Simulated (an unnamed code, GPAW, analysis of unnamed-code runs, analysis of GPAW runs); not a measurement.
# The (+1/0) level of the hydrogen vacancy in rutile-type MgH₂ from supercell energies and far-atom potentials

Hydrogen leaves and enters magnesium hydride partly by way of hydrogen vacancies. Their charge state decides how their number responds to dopants and how they move. The (+1/0) level is the Fermi level at which the vacancy changes from positive to neutral. We derive it from the energies of periodic cells, work it for a GPAW calculation, and ask whether a second program finds the same.

## The energy of the images

A charged supercell is repeated without end and neutralised by a uniform background. The isolated defect has neither images nor background. We treat the crystal as a linear medium with dielectric tensor $\kappa_{ij}$; for relaxed atoms this must include the ionic response. In a cell of volume $\Omega$, the potential $G$ of a periodic unit charge with its background obeys

$$\varepsilon_0\,\kappa_{ij}\,\partial_i\partial_j G=-\sum_{\mathbf R}\delta(\mathbf r-\mathbf R)+\frac1\Omega ,$$

$$G(\mathbf r)=\frac{1}{\varepsilon_0\Omega}\sum_{\mathbf k\neq0}\frac{e^{i\mathbf k\cdot\mathbf r}}{\mathbf k\cdot\kappa\cdot\mathbf k},$$

with zero cell average. The isolated charge has

$$G_0(\mathbf r)=\frac{1}{4\pi\varepsilon_0\sqrt{\det\kappa}\;d(\mathbf r)},\qquad d(\mathbf r)=\sqrt{\mathbf r\cdot\kappa^{-1}\cdot\mathbf r}.$$

Let $\psi=G-G_0$. The background contributes no separate energy, because the cell average of $G$ is zero. The periodic point charge therefore differs in energy from the isolated one by $\tfrac12q^2e^2\psi(0)$, which is negative here, and the term that restores the isolated energy is

$$E_{\rm PC}=-\tfrac12\,q^2e^2\,\psi(0).$$

To sum the series we write $1/(\mathbf k\cdot\kappa\cdot\mathbf k)=\int_0^\infty e^{-s\,\mathbf k\cdot\kappa\cdot\mathbf k}\,ds$ and split the integral at $s=\eta$. The upper part converges quickly in $\mathbf k$. In the lower part we add and subtract $\mathbf k=0$, which costs $-\eta/\Omega$, and turn the sum into one over lattice vectors by Poisson's formula. The remaining integral is

$$\int_0^\eta\frac{e^{-d^2/4s}}{(4\pi s)^{3/2}}\,ds=\frac{\operatorname{erfc}(d/2\sqrt\eta)}{4\pi d}.$$

At $\mathbf R=0$, subtracting $G_0$ leaves $-\operatorname{erf}(d/2\sqrt\eta)/4\pi d$, which tends to $-1/(4\pi\sqrt{\pi\eta})$. Hence

$$\varepsilon_0\psi(0)=\frac1\Omega\sum_{\mathbf k\ne0}\frac{e^{-\eta\,\mathbf k\cdot\kappa\cdot\mathbf k}}{\mathbf k\cdot\kappa\cdot\mathbf k}-\frac{\eta}{\Omega}+\frac{1}{4\pi\sqrt{\det\kappa}}\left[\sum_{\mathbf R\ne0}\frac{\operatorname{erfc}(d_{\mathbf R}/2\sqrt\eta)}{d_{\mathbf R}}-\frac{1}{\sqrt{\pi\eta}}\right],$$

where $d_{\mathbf R}=d(\mathbf R)$. The result doesn't depend on $\eta$.

## The extent of the charge and the shift of the zero

The real defect charge $\rho$ has a size. We put the origin at its centre, so that it has no dipole, and assume that its second moments follow the dielectric tensor, $\int\rho\,x_ix_j\,d^3r=m\,\kappa_{ij}$. Higher moments are dropped.

Within the cell $\varepsilon_0\kappa_{ij}\partial_i\partial_j\psi=1/\Omega$. Expanding $\psi(\mathbf r-\mathbf r')$ to second order gives

$$\frac12\iint\rho(\mathbf r)\rho(\mathbf r')\,\psi(\mathbf r-\mathbf r')\,d^3r\,d^3r'=-E_{\rm PC}+qe\,\frac{m}{2\varepsilon_0\Omega}.$$

Far from the defect, the potential of $\rho$ exceeds that of the point charge by

$$\tfrac12\,m\,\kappa_{ij}\,\partial_i\partial_jG=\frac{m}{2\varepsilon_0\Omega}.$$

This is the same constant, so the energy error can be read from the far potential. If the zero of the computed potential has also moved by $C$ against the host, the charged cell's energy contains a spurious $qeC$. Both effects are contained in the far difference $\Delta\phi=m/(2\varepsilon_0\Omega)+C$. With $\Delta V=-e\,\Delta\phi$, the potential energy of an electron,

$$c=E_{\rm PC}+q\,\Delta V .$$

## The level

Electrons removed from the defect go to the Fermi level $\varepsilon$, measured from the valence-band edge. The two states have equal energy when

$$E(q)+c+q\varepsilon=E(0),\qquad \varepsilon=\frac{E(0)-E(q)-c}{q}.$$

The energy of the removed hydrogen atom is the same on both sides and cancels.

## The numbers for MgH₂

The host cell has 72 atoms.

| quantity | symbol | value | unit | origin |
| --- | --- | --- | --- | --- |
| charge of the charged state | $q$ | 1 | e | from the cell |
| energy of the neutral cell over the host (elements not yet accounted for) | $E(0)$ | 4.71810 | eV | computed [1] |
| the same for the charged cell, electrons exchanged at the valence-band edge, uncorrected | $E(q)$ | 2.10280 | eV | computed [1] |
| point-charge (Ewald) term for this cell and dielectric tensor | $E_{\rm PC}$ | 0.2118 | eV | computed [1] |
| band gap | $E_g$ | 3.524 | eV | computed [1] |

[1] Computed: GPAW runs, post-processed, charge-transition levels and formation energies from GPAW plane-wave PAW DFT, PBEsol total energies, point-charge correction with alignment at the far atomic sites (Kumagai and Oba).

Without correction,

$$\varepsilon_{\rm raw}=\frac{4.71810-2.10280}{1}\ \text{eV}=2.615\ \text{eV}.$$

With the point-charge term alone,

$$\varepsilon_{\rm PC}=\frac{4.71810-2.10280-0.2118}{1}\ \text{eV}=2.404\ \text{eV}.$$

For the alignment we take the eight farthest atoms.

Electron potential energy at the farthest atoms: computed shift against the host, and point-charge model (computed: GPAW runs, post-processed, charge-transition levels and formation energies from GPAW plane-wave PAW DFT, PBEsol total energies, point-charge correction with alignment at the far atomic sites (Kumagai and Oba)):

| distance (Å) | computed (eV) | model (eV) | difference (eV) |
| --- | --- | --- | --- |
| 6.99 | −0.169 | 0.110 | −0.279 |
| 6.99 | −0.169 | 0.110 | −0.279 |
| 6.73 | 0.0436 | 0.121 | −0.0773 |
| 6.46 | 0.0586 | 0.114 | −0.0557 |
| 6.46 | 0.0580 | 0.114 | −0.0563 |
| 6.43 | 0.0750 | 0.114 | −0.0390 |
| 6.43 | 0.0754 | 0.114 | −0.0386 |
| 6.31 | −0.156 | 0.0595 | −0.215 |

The mean of the last column is $\Delta V=-0.130$ eV. Then

$$c=0.2118\ \text{eV}+1\times(-0.130\ \text{eV})=0.0818\ \text{eV},$$

$$\varepsilon=\frac{4.71810-2.10280-0.0818}{1}\ \text{eV}=2.534\ \text{eV}.$$

The derivation requires a constant last column, and this one is not constant. Three atoms lie between −0.28 and −0.21 eV, the other five roughly between −0.08 and −0.04 eV. Distance doesn't explain the split, since the nearest and the farthest atoms of the table fall in the same group. A potential taken at a nucleus also feels the displacements of its neighbours, which a smooth dielectric model leaves out. The distances in the rutile lattice identify the three atoms as hydrogens that lie whole lattice translations away from the vacancy. Four of the other five are hydrogen too, so the element alone doesn't explain the split.

A mean over so few atoms depends on how many of each group it catches. Over all far atoms it is −0.0422 eV, higher by 0.0878 eV. With $q=1$ the level falls by the same amount:

$$2.534\ \text{eV}-0.0878\ \text{eV}\approx2.45\ \text{eV}.$$

This is the (+1/0) entry among the equilibrium levels.

All equilibrium levels of this defect inside the gap (computed: GPAW runs, post-processed, charge-transition levels and formation energies from GPAW plane-wave PAW DFT, PBEsol total energies, point-charge correction with alignment at the far atomic sites (Kumagai and Oba)):

| level | above the valence edge (eV) |
| --- | --- |
| (+1/0) | 2.45 |
| (0/−1) | 2.89 |

The neutral vacancy is thus the stable state over a window of 0.44 eV. The upper level was also obtained with both programs.

The other one-electron levels above the valence edge, by both programs (computed: GPAW runs, post-processed, charge-transition levels and formation energies from GPAW plane-wave PAW DFT, PBEsol total energies, point-charge correction with alignment at the far atomic sites (Kumagai and Oba)):

| level | this program (eV) | other program (eV) |
| --- | --- | --- |
| (0/−1) | 2.89 | 2.88 |

## Does the second program agree?

| quantity | estimate | reference | unit | estimate less reference |
| --- | --- | --- | --- | --- |
| level against the other program (same cell, functional and correction scheme, other datasets) | 2.534 | 2.454 (a) | eV | +0.080 |
| band gap against the other program | 3.524 | 3.522 (a) | eV | +0.0020 |
| mean potential difference against the average over all far atoms | −0.130 | −0.0422 (b) | eV | −0.0878 |

(a) Full calculation: unnamed-code runs, post-processed, charge-transition levels and formation energies from plane-wave PAW DFT, PBEsol total energies, point-charge correction with alignment at the far atomic sites (Kumagai and Oba).

(b) Full calculation, as in [1].

The eight-atom level is 0.080 eV above the other program's value. The choice of atoms accounts for this: taking all far atoms lowers the GPAW level by 0.0878 eV, slightly more than the difference. The programs therefore agree to about 0.01 eV, as they do for the (0/−1) level and the gap. Both used the same relaxed structures, so this agreement tests datasets and cutoffs, but not the relaxation, the functional or the cell size. Nor does it show that the alignment itself is accurate: the differences at the eight atoms scatter by roughly 0.1 eV about their mean, and the corrected level can't be trusted much more closely than that.

The dielectric tensor matters less than the alignment. If all its elements were ten per cent larger, $E_{\rm PC}$ would fall by about 0.02 eV, but the model potential at the far atoms would fall too, and $c$ would change by only about 0.01 eV.

At this level of theory the (+1/0) level lies about 2.45 eV above the valence edge and roughly 1.1 eV below the conduction edge, so it is a deep donor level. PBEsol understates the gap and spreads defect states too widely. The position in the real crystal may differ by far more than the two programs do.

## Range of validity

- **Size:** the defect charge must fit well inside the cell and leave a region where only its monopole is felt. For a shallow state wider than the cell, effective-mass theory takes over.
- **Doping:** the crystal must be insulating and the defects dilute. Free carriers screen the charge, and at high defect density the levels broaden into a band.
- **Temperature:** the formula compares static energies. At several hundred kelvin the difference in vibrational free energy between the charge states must be added, and the occupation changes over a few $k_{\rm B}T$ around the level.
- **Coupling to the lattice:** strong relaxation is allowed if each charge state is relaxed and the dielectric response stays linear. Optical absorption is too fast for the ions to follow; it needs energies at fixed positions and a correction that treats the new charge with electronic screening alone.

Measured cost of this study's runs, whether or not they are used above, on shared hosts:

| program | run | level | formula | atoms | charge | k-mesh | cutoff | hardware | runs | wall time |
| --- | --- | --- | --- | --- | --- | --- | --- | --- | --- | --- |
| unnamed code | cell relaxation | PBEsol | MgH2 | 6 | 0 | 6×6×9 | 420 eV | 8 threads of Arm Neoverse N1 | 1 | 2.4 s |
| unnamed code | DFPT phonons | PBEsol | MgH2 | 6 | 0 | 6×6×8 | 420 eV | 8 threads of Arm Neoverse N1 | 1 | 27 s |
| unnamed code | relaxation of atoms | PBEsol | MgH2 | 72 | 0 | 1×1×1 | 420 eV | 8 threads of Arm Neoverse N1 | 1 | 20 s |
| unnamed code | relaxation of atoms | PBEsol | MgH2; Mg24H47 | 6 to 71 | -1 to +1 | 1×1×1 to 6×6×9 | 420 eV | 4 threads of Arm Neoverse N1 | 3 | 2.5 to 43 s each |
| unnamed code | SCF | PBEsol | MgH2 | 6 to 72 | 0 | 1×1×1 to 8×8×12 | 420 eV | 4 threads of Arm Neoverse N1 | 2 | 2.1 to 8.8 s each |
| unnamed code | relaxation of atoms | PBEsol, spin-polarised | Mg24H47 | 71 | 0 | 1×1×1 | 420 eV | 4 threads of Arm Neoverse N1 | 1 | 68 s |
| unnamed code | cell relaxation | PBEsol | Mg | 2 | 0 | 11×11×6 | 420 eV | 2 threads of Arm Neoverse V2 | 1 | 3.9 s |

[Starting structures of one or more of these runs were taken from the Crystallography Open Database and the Materials Project.]
